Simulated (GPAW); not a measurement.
# A GW chain in GPAW: CuI (Cmcm)

Aim: the G0W0 gap of CuI (Cmcm) on LDA, step by step.

Program: GPAW 26.7.0. Level of theory: LDA and many-body steps on it, plane waves. Results are calculated unless marked as measured.

## (1) The starting structure

The structure is orthorhombic, space group Cmcm (No. 63). The conventional cell has a = 7.466 Å, b = 7.422 Å, c = 4.307 Å, α = 90.00°, β = 90.00°, γ = 90.00°. Nearest to Cu lie 2 Cu at 2.46 Å and 3 I at 2.58 to 2.59 Å. Nearest to I lie 3 Cu at 2.58 to 2.59 Å. Farther neighbours and most contacts between anions are not listed.

Structure file:

```
Cu I
1.0
     3.73317   -3.71109    0.00000
     3.73317    3.71109    0.00000
     0.00000    0.00000    4.30700
Cu I
2 2
Direct
  0.42044 0.57956 0.75000
  0.57956 0.42044 0.25000
  0.77004 0.22996 0.75000
  0.22996 0.77004 0.25000
```

The cell and positions are those that the Materials Project relaxed with its own functionals (PBE, PBE+U or r2SCAN), kept fixed. This is not the form that CuI usually takes at ambient conditions. Spin-orbit coupling is left out unless a step names it.

## (2) Ground state

This step: GPAW 26.7.0; DFT, LDA, plane waves, PAW.

The ground-state density comes first.

run.py

```python
import json
import numpy as np
from gpaw.mpi import world
from ase import Atoms
from gpaw import GPAW, PW, FermiDirac

atoms = Atoms(['Cu', 'Cu', 'I', 'I'],
    cell=[[3.7331675900, -3.7110863700, 0.0000000000],
      [3.7331675900, 3.7110863700, 0.0000000000],
      [0.0000000000, 0.0000000000, 4.3069976700]],
    scaled_positions=[[0.4204388300, 0.5795611700, 0.7500000000],
      [0.5795611700, 0.4204388300, 0.2500000000],
      [0.7700426800, 0.2299573200, 0.7500000000],
      [0.2299573200, 0.7700426800, 0.2500000000]],
    pbc=(True, True, True))
calc = GPAW(mode=PW(600),
    xc='LDA',
    kpts={'size': (4, 4, 6), 'gamma': True},
    occupations=FermiDirac(0.001),
    nbands=-8,
    convergence={'density': 1e-6, 'bands': -3},
    maxiter=100,
    txt='gs.txt')
atoms.calc = calc
res = {'energy': atoms.get_potential_energy()}
kpts = calc.get_ibz_k_points()
res['kpts'] = kpts
res['eigenvalues'] = [calc.get_eigenvalues(kpt=k) for k in range(len(kpts))]
res['n_electrons'] = calc.get_number_of_electrons()
calc.write('gs.gpw')

if world.rank == 0:
    with open('result.json', 'w') as f:
        json.dump(res, f, default=lambda x: x.tolist())
```

Command:

```console
mpirun -n 4 gpaw python run.py
```

Numbers of over 12 decimals in the logs are rounded to 6 here.

The log of the run:

```text
__  _  _
 | _ |_)|_||  |
 |__||  | ||/\| - 26.7.0

Input parameters:
  mode=PW(ecut=600.0),
  convergence={'density': 1e-06, 'bands': -3},
  kpts=MonkhorstPack(size=(4, 4, 6), gamma=True),
  maxiter=100,
  nbands=-8,
  occupations=Occupations(name='fermi-dirac', width=0.001, fixmagmom=False),
  xc=XC(name='LDA')
  [... matrices ...]
Diagonalizing LCAO Hamiltonian
Converting LCAO to pw mode

         Cu
       I
          I
        Cu

Atoms  # Å, Bohr magnetons
|   | symbol |        x |         y |        z |    initial magnetic moments |
| 0 |     Cu | 3.733168 |  0.590517 | 3.230248 | ( 0.0000,  0.0000,  0.0000) |
| 1 |     Cu | 3.733168 | -0.590517 | 1.076749 | ( 0.0000,  0.0000,  0.0000) |
| 2 |      I | 3.733168 | -2.004303 | 3.230248 | ( 0.0000,  0.0000,  0.0000) |
| 3 |      I | 3.733168 |  2.004303 | 1.076749 | ( 0.0000,  0.0000,  0.0000) |

Unit cell  # Å
| periodic |        x |         y |        z |  lengths |    angles |
|      yes | 3.733168 | -3.711086 | 0.000000 | 5.263906 | 90.000000 |
|      yes | 3.733168 |  3.711086 | 0.000000 | 5.263906 | 90.000000 |
|      yes | 0.000000 |  0.000000 | 4.306998 | 4.306998 | 89.660098 |

Number of symmetries: 4
Symmetry operations  # r_c * U_cc + t_c -> r_c
|   | kind |            matrix            |
| 0 |  E   |  1, 0, 0,  0, 1, 0,  0, 0, 1 |
| 1 |  C2  |  0, 1, 0,  1, 0, 0,  0, 0,-1 |
| 2 |  σ   |  0,-1, 0, -1, 0, 0,  0, 0, 1 |
| 3 |  i   | -1, 0, 0,  0,-1, 0,  0, 0,-1 |

BZ-sampling:
  Number of BZ points: 96
  Number of IBZ points: 34

  Monkhorst-Pack size: [4, 4, 6]
  Monkhorst-Pack shift: [0.125, 0.125, 0.083333]

K-points  # in reciprocal-cell coordinates
|     |                                coordinates |     weight |
|   0 | (  0.00000000,   0.00000000,   0.00000000) | 0.01041667 |
|   1 | (  0.00000000,   0.00000000,   0.16666667) | 0.02083333 |
|   2 | (  0.00000000,   0.00000000,   0.33333333) | 0.02083333 |
|   3 | (  0.00000000,   0.00000000,   0.50000000) | 0.01041667 |
|   4 | (  0.25000000,  -0.25000000,  -0.33333333) | 0.02083333 |
|   5 | (  0.25000000,  -0.25000000,  -0.16666667) | 0.02083333 |
|   6 | (  0.25000000,  -0.25000000,   0.00000000) | 0.02083333 |
|   7 | (  0.25000000,  -0.25000000,   0.16666667) | 0.02083333 |
|   8 | (  0.25000000,  -0.25000000,   0.33333333) | 0.02083333 |
|   9 | (  0.25000000,  -0.25000000,   0.50000000) | 0.02083333 |
| ... |                                            |            |
|  33 | (  0.50000000,   0.50000000,   0.50000000) | 0.01041667 |

Plane wave coefficients: 4018
Cutoff: 600.0 eV

Spin-components: 1 (collinear spins)
Bands:           26
Projectors:      22
Spin-degeneracy: 2
Datatype:        complex128

  Storage: CPU
  Wave functions: 56_533_568 bytes (14_133_392 per core)
  Projectors: 52_184_832 bytes (13_046_208 per core)
  [... matrices ...]
Parallelization:
  kpt:    4
  domain: 1
  band:   1

Density:
  Valence electrons: 36.0
  Components: 1
  Grid points: [30 30 25]
  Charge: 0.0  # |e|

Potential:
  Grid points: [30 30 25]

species:
  Cu:
    name:    Copper
    Z:       29.0
    valence: 11
    core:    18
    charge:  0.0  # [|e|]
    compensation charges:
      type: gauss
      rc: 0.33  # [Å]
      lmax: 2
    cutoffs:
      filter: 2.06  # [Å]
      core: 2.43  # [Å]
    projectors
    | kind |    occ | energy [eV] | rcut [Å] |
    |   4s |  1.000 |      -4.857 |    1.164 |
    |   4p |  0.000 |      -0.783 |    1.164 |
    |   3d | 10.000 |      -5.324 |    1.058 |
    |    s |        |      22.354 |    1.164 |
    |    p |        |      26.429 |    1.164 |
    |    d |        |      21.887 |    1.058 |

    Using partial waves for Cu as LCAO basis

  I:
    name:    Iodine
    Z:       53.0
    valence: 7
    core:    46
    charge:  0.0  # [|e|]
    compensation charges:
      type: gauss
      rc: 0.37  # [Å]
      lmax: 2
    cutoffs:
      filter: 2.06  # [Å]
      core: 2.90  # [Å]
    projectors
    | kind |    occ | energy [eV] | rcut [Å] |
    |   5s |  2.000 |     -17.626 |    1.164 |
    |   5p |  5.000 |      -7.241 |    1.164 |
    |    s |        |       9.585 |    1.164 |
    |    p |        |      19.970 |    1.164 |
    |    d |        |       0.000 |    1.164 |

    Using partial waves for I as LCAO basis

Reference energy: -476669.164552  # eV

eigensolver:
  PPCG
  Converge bands: -3
  niter=2

density mixing:
  MSR1-Mixer
  Pratt-step length: 0.05
  Maximum mixing coefficient: 0.75
  Old densities: 10
  SVD Regularization: 0.005
  Good broyden scale: 1.0
  Trust region scale: 1.0
  Backstep threshold: 4.0
  History deletion threshold: 6.0
  Fourier metric: weight=20.0, sigma=0.015

occupation numbers:
  Fermi-Dirac:
    width: 0.0010  # eV

poisson solver:
  ecut: 4800.0  # eV

xc functional:
  name: None

Initialization done in: 0.903 s

convergence criteria:
- Maximum integral of absolute [dens]ity change: 1e-06 electrons / valence electron
- Maximum [total energy] change in last 3 cyles: 0.0005 eV / valence electron
- Maximum integral of absolute [eigenst]ate change: 4e-08 eV^2 / valence electron
maximum number of iterations: 100

SCF iterations
|iter     |     time |      energy | eigst |  dens |
|iter:   1|  |  -14.123280 | +0.77 |       |
|iter:   2|  |  -13.773557 | -1.16 | -1.21 |
|iter:   3|  |  -13.358241 | -1.10 | -1.30 |
|iter:   4|  |  -13.330213 | -2.44 | -1.67 |
|iter:   5|  |  -13.314784 | -2.31 | -1.88 |
|iter:   6|  |  -13.313645c| -4.23 | -2.49 |
|iter:   7|  |  -13.313634c| -5.72 | -3.37 |
|iter:   8|  |  -13.313633c| -5.96 | -3.76 |
|iter:   9|  |  -13.313633c| -7.35 | -4.50 |
|iter:  10|  |  -13.313633c| -7.71c| -5.01 |
|iter:  11|  |  -13.313633c| -8.32c| -5.48 |
|iter:  12|  |  -13.313633c| -8.65c| -6.24c|

Converged in 12 steps
SCF loop duration: 11.888 s (0.991 s/step)
Energy contributions relative to reference atoms: (reference = -476669.164552)
  [... matrices ...]
Energy contributions:
  Kinetic:          -4.155049
  Coulomb:           1.424802
  Zero:             -0.031605
  External:          0.000000
  Xc:              -10.551781
  Entropy:          -0.000000
  Spinorbit:         0.000000
  ----------------------------
  Free energy:     -13.313633
  Extrapolated:    -13.313633

dipole moment: (0.000064, -0.000000, 0.000037)  # |e|*Ang

Fermi level: 4.344
Eigenvalues  # (at kpt = [0.000, 0.000, 0.000])
| band index |      eig [eV] | occ [0-2] |
|          0 |       -10.377 |     2.000 |
|        ... |               |           |
|         10 |         1.228 |     2.000 |
|         11 |         1.304 |     2.000 |
|         12 |         1.624 |     2.000 |
|         13 |         1.674 |     2.000 |
|         14 |         1.678 |     2.000 |
|         15 |         2.015 |     2.000 |
|         16 |         2.576 |     2.000 |
|         17 |         3.510 |     2.000 |
|         18 |         4.377 |     0.000 |
|         19 |         5.163 |     0.000 |
|         20 |         5.877 |     0.000 |
|         21 |         8.130 |     0.000 |
|         22 |         8.604 |     0.000 |
|         23 |         9.761 |     0.000 |
|         24 |        11.978 |     0.000 |
|         25 |        12.173 |     0.000 |

Gap: 0.866 eV
Transition (v -> c):
  (s=0, k=0, n=17, [0.00, 0.00, 0.00]) -> (s=0, k=0, n=18, [0.00, 0.00, 0.00])
No difference between direct/indirect transitions
# Writing to gs.gpw (mode='')
  [... matrices ...]
```

It took 14 s on 4 MPI ranks of Arm Neoverse V2, shared host; peak memory 0.81 GiB.

This step gave:

* total energy: -13.31 eV
* gap: 0.8663 eV
* k of the valence top: 0, 0, 0
* k of the conduction bottom: 0, 0, 0
* least direct gap: 0.8663 eV

The gap is direct, at Γ.

## (3) Empty states on the mesh, 2×2×2 mesh, 411 bands

The sums over transitions need many empty states on a uniform mesh; this step solves for them.

run.py

```python
import json
import numpy as np
from gpaw.mpi import world
from gpaw import GPAW

calc = GPAW('gs.gpw').fixed_density(kpts={'size': (2, 2, 2), 'gamma': True},
    parallel={'domain': 1, 'band': 1},
    txt='nscf.txt')
calc.diagonalize_full_hamiltonian(nbands=411)
calc.write('full.gpw', mode='all')
res = {}
kpts = calc.get_ibz_k_points()
res['kpts'] = kpts
res['eigenvalues'] = [calc.get_eigenvalues(kpt=k) for k in range(len(kpts))]
res['n_electrons'] = calc.get_number_of_electrons()

if world.rank == 0:
    with open('result.json', 'w') as f:
        json.dump(res, f, default=lambda x: x.tolist())
```

Command:

```console
mpirun -n 4 gpaw python run.py
```

The log of the run:

```text
Diagonalizing LCAO Hamiltonian
Converting LCAO to pw mode
convergence criteria:
- Maximum integral of absolute [eigenst]ate change: 4e-08 eV^2 / valence electron
maximum number of iterations: 100

SCF iterations
|iter     |     time |      energy | eigst |  dens |
|iter:   1|  |             | +0.92 |       |
|iter:   2|  |             | -0.37 |       |
|iter:   3|  |             | -1.92 |       |
[...]
|iter:   9|  |             | -6.48 |       |
|iter:  10|  |             | -7.28 |       |
|iter:  11|  |             | -7.67c|       |
SCF steps: 11
  __  _  _
 | _ |_)|_||  |
 |__||  | ||/\| - 26.7.0

Input parameters:
  mode=PW(ecut=600.0),
  convergence={'density': 1e-06, 'bands': -3},
  gpts=array([30, 30, 25]),
  kpts=MonkhorstPack(size=(2, 2, 2), gamma=True),
  maxiter=100,
  nbands=26,
  occupations=Occupations(name='fermi-dirac', width=0.001, fixmagmom=False),
  parallel={'domain': 1, 'band': 1},
  xc=XC(name='LDA')
Matrix size: 3997x3997
# Writing to full.gpw (mode='all')
  [... matrices ...]

timing:  # [seconds]
  Total: 97.328  # ━━━━━━━━━━━━━━━━━━━━━━━━━━━━━━━━━━━━━━━━━━━━━━━━━━━━━━━━━━
```

Wall time 1.7 min (4 MPI ranks); peak memory 4.8 GiB.

This step gave:

```yaml
gap: 0.8663 eV
k_of_the_valence_top: 0, 0, 0
k_of_the_conduction_bottom: 0, 0, 0
least_direct_gap: 0.8663 eV
k_points_computed: 6
lowest_point_of_the_top_converged_band_above_the_valence_top: 120.6222 eV
```

On this mesh the gap is 0.866 eV.

## (4) Screening and self-energy, 2×2×2 mesh, 186 bands, screening to 78 eV

Now the one-shot GW correction: screening in the RPA, then the self-energy of the levels asked for.

This step: G0W0 on LDA, plane waves, PAW.

run.py

```python
import json
import numpy as np
from gpaw.mpi import world
from gpaw.response.g0w0 import G0W0

gw = G0W0('full.gpw',
    filename='gw',
    kpts=[0],
    bands=(16, 20),
    ecut=78,
    nbands=186,
    integrate_gamma='WS',
    ppa=True)
gw.calculate()
res = {mode: {k: v for k, v in r.items() if k != 'sigma_eskwn'}
       for mode, r in gw.all_results.items()}

if world.rank == 0:
    with open('result.json', 'w') as f:
        json.dump(res, f, default=lambda x: x.tolist())
```

Command:

```console
mpirun -n 4 gpaw python run.py
```

The log of the run:

```text
Using integrator: PointIntegrator
FrequencyGridDescriptor(from 0.000+0.000j to 0.000+27.211j eV, 2 points)
Nonperiodic BCs:  [False False False]
Using integrator: PointIntegrator
FrequencyGridDescriptor(from 0.000+0.000j to 0.000+27.211j eV, 2 points)
Nonperiodic BCs:  [False False False]
  ___  _ _ _
 |   || | | |
 | | || | | |
 |__ ||_____|
 |___|

BZ k-points: Symmetries present (total): 4

  [... matrices ...]
8 k-points: 2 x 2 x 2 Monkhorst-Pack grid + [1/4,1/4,1/4]
6 k-points in the irreducible part of the Brillouin zone
       k-points in crystal coordinates                weights
   0:     0.00000000    0.00000000    0.00000000          1/8
   1:     0.00000000    0.00000000    0.50000000          1/8
   2:     0.50000000    0.00000000    0.00000000          2/8
   3:     0.50000000    0.00000000    0.50000000          2/8
   4:     0.50000000    0.50000000    0.00000000          1/8
   5:     0.50000000    0.50000000    0.50000000          1/8

Distributing spins, k-points and bands (1 x 1 x 4) over 4 processes
Number of blocks: 1

Quasi particle states:
k-points (IBZ indices): [0]
Band range: (16, 20)
  [... matrices ...]
Computational parameters:
Plane wave cut-off: 78 eV
Number of bands: 186
Coulomb cutoff: None
Broadening: 0.1 eV

fxc modes: GW
Kernel: RPA
Using Godby-Needs plasmon-pole approximation:
  Fitting energy: i*E0, E0 = 1.000 Hartree
Summing all q:

Calculating screened Coulomb potential
No Coulomb truncation
FrequencyGridDescriptor(from 0.000+0.000j to 0.000+27.211j eV, 2 points)
Removing empty qpoint cache files...

Calculating chi0 body with:
    Ground state adapter containing:
    Number of spins: 1
    Number of kpoints: 8
    Number of irreducible kpoints: 6
    Number of completely occupied states: 18
    Number of partially occupied states: 18
    Occupied states memory: 6.179810 M / cpu

    Linear response parametrization:
    q_c: [0.0, 0.0, 0.0]
    Number of frequency points: 2
    Planewave cutoff: 78.0
    Number of bands: 186
    Number of planewaves: 171
    Broadening (eta): 1e-06
    comm.size: 4
    kncomm.size: 4
    blockcomm.size: 1

    Memory estimate of potentially large arrays:
        chi0_wGG: 0.892365 M / cpu
Integrating chi0 body.

Symmetries of q_c:
    Direct symmetries (Uq -> q): 4
    Indirect symmetries (TUq -> q): 0
In total 4 allowed symmetries.

  [... matrices ...]
6 groups of equivalent kpoints. 25.0% reduction.

Integral kind: response function
Integrating chi0 head and wings.

Symmetries of q_c:
    Direct symmetries (Uq -> q): 4
    Indirect symmetries (TUq -> q): 0
In total 4 allowed symmetries.

  [... matrices ...]
6 groups of equivalent kpoints. 25.0% reduction.

Integral kind: response function wings

Calculating chi0 body with:
    Ground state adapter containing:
    Number of spins: 1
    Number of kpoints: 8
    Number of irreducible kpoints: 6
    Number of completely occupied states: 18
    Number of partially occupied states: 18
    Occupied states memory: 6.179810 M / cpu

    Linear response parametrization:
[... the further q-points ...]

Results:
f:      Occupation numbers
eps:     KS-eigenvalues [eV]
vxc:     KS vxc [eV]
exx:     Exact exchange [eV]
sigma:   Self-energies [eV]
dsigma:  Self-energy derivatives
Z:       Renormalization factors
qp:      QP-energies [eV]

k-point 0 (0): (0.000, 0.000, 0.000)                GW
band       f     eps     vxc     exx   sigma  dsigma       Z      qp
                                                                   GW
  16   1.000   2.576 -24.384 -28.696   3.964  -0.326   0.754   2.313
  17   1.000   3.510 -29.283 -34.450   4.760  -0.338   0.747   3.206
  18   0.000   4.377 -14.521 -10.129  -3.304  -0.251   0.799   5.246
  19   0.000   5.163  -9.798  -6.052  -3.373  -0.240   0.806   5.464
```

It took 19 s on 4 MPI ranks; peak memory 1.6 GiB.

Numbers from this step:

| Property | Result |
| --- | --- |
| G0W0 gap on the points computed | 2.040 eV |
| least direct G0W0 gap on the computed points | 2.040 eV |
| Z at the valence top | 0.7473 |
| Z at the conduction bottom | 0.7993 |
| starting gap on the mesh | 0.8663 eV |
| k of the valence top | 0, 0, 0 |
| k of the conduction bottom | 0, 0, 0 |

The gap on the mesh goes from 0.87 eV to 2.04 eV, a correction of +1.17 eV.

Limits: finite bands, cutoff and mesh; d shell near the gap, gap tends to lie low; no spin-orbit coupling; coarse k mesh. v1 is the top filled band, c1 the lowest empty one. Levels before and after the correction, in eV, zero at the valence-band top of each column:

```tsv
	conduction bottom	valence top
Kohn-Sham	0.87	0.00
G0W0	2.04	0.00
```

```tsv
	level	energy (eV)
Kohn-Sham	Γ v2	-0.934
Kohn-Sham	Γ v1	0.000
Kohn-Sham	Γ c1	0.866
Kohn-Sham	Γ c2	1.653
G0W0	Γ v2	-0.893
G0W0	Γ v1	0.000
G0W0	Γ c1	2.040
G0W0	Γ c2	2.258
```

## (5) Where the time went

Times are wall times on 4 MPI ranks of Arm Neoverse V2, shared host, good to a factor of about two.

```tsv
step	time	share	memory (GiB)
ground state	14 s	11 %	0.81
empty states on the mesh	1.7 min	75 %	4.8
screening and self-energy	19 s	14 %	1.6
```

## (6) Outcome

```json
{"LDA gap": "0.87 eV, direct", "G0W0 gap on the mesh": "2.04 eV", "GW settings": "2×2×2 mesh, 186 bands, screening to 78 eV, Godby-Needs plasmon pole", "known limits": "not at the basis limit; d shell near the gap, gap tends to lie low; no spin-orbit coupling; coarse k mesh"}
```

What this shows: G0W0 moves the gap on the mesh from 0.87 eV to 2.04 eV (+1.17 eV), with Z of 0.75 and 0.80 at the edges. Only 1 of the mesh's irreducible points was corrected, so a valley elsewhere could overtake. The dearest step here is «empty states on the mesh». Bands and cutoff are finite, so the gap is not at the basis limit. The miss can reach some tenths of an eV and take either sign; the mesh is an error of its own. These stock PAW sets were not made for GW; the filled d or f shell of I lies in the frozen core, which bears on start and correction. In the G0W0 run levels were corrected at 1 k point alone, so a gap called «on the mesh» is the least over those, and an edge elsewhere would be missed. The 2×2×2 mesh is coarse for this cell, which bears on the long-range parts of exchange and screening. Mesh or cutoff lie under what a gap needs, so these runs test behaviour and cost; their gaps are not to be quoted. A d shell, filled or nearly so, lies near the gap. One-shot GW converges very slowly in bands there, not always from below, and on a semilocal start the gap tends to come out low; starts rich in exact exchange can overshoot instead. The many-body steps are scalar-relativistic: spin-orbit coupling is not in them.

[Paths, hosts, dates, memory and timing lines, banners, echoed tables and standing remarks are left out of the program output.]

[Logs are printed without paths, hosts, clocks, repeated set-up lines and the standing remarks that a program may print on its own settings, such as how far it seeks lower states.]

[Runs of the session that timed out or met a known fault of the program may be left out.]

[Hosts, paths, dates, database ids (printed as entryN), source tags and the programs' standing remarks are cut or masked in the printed files.]
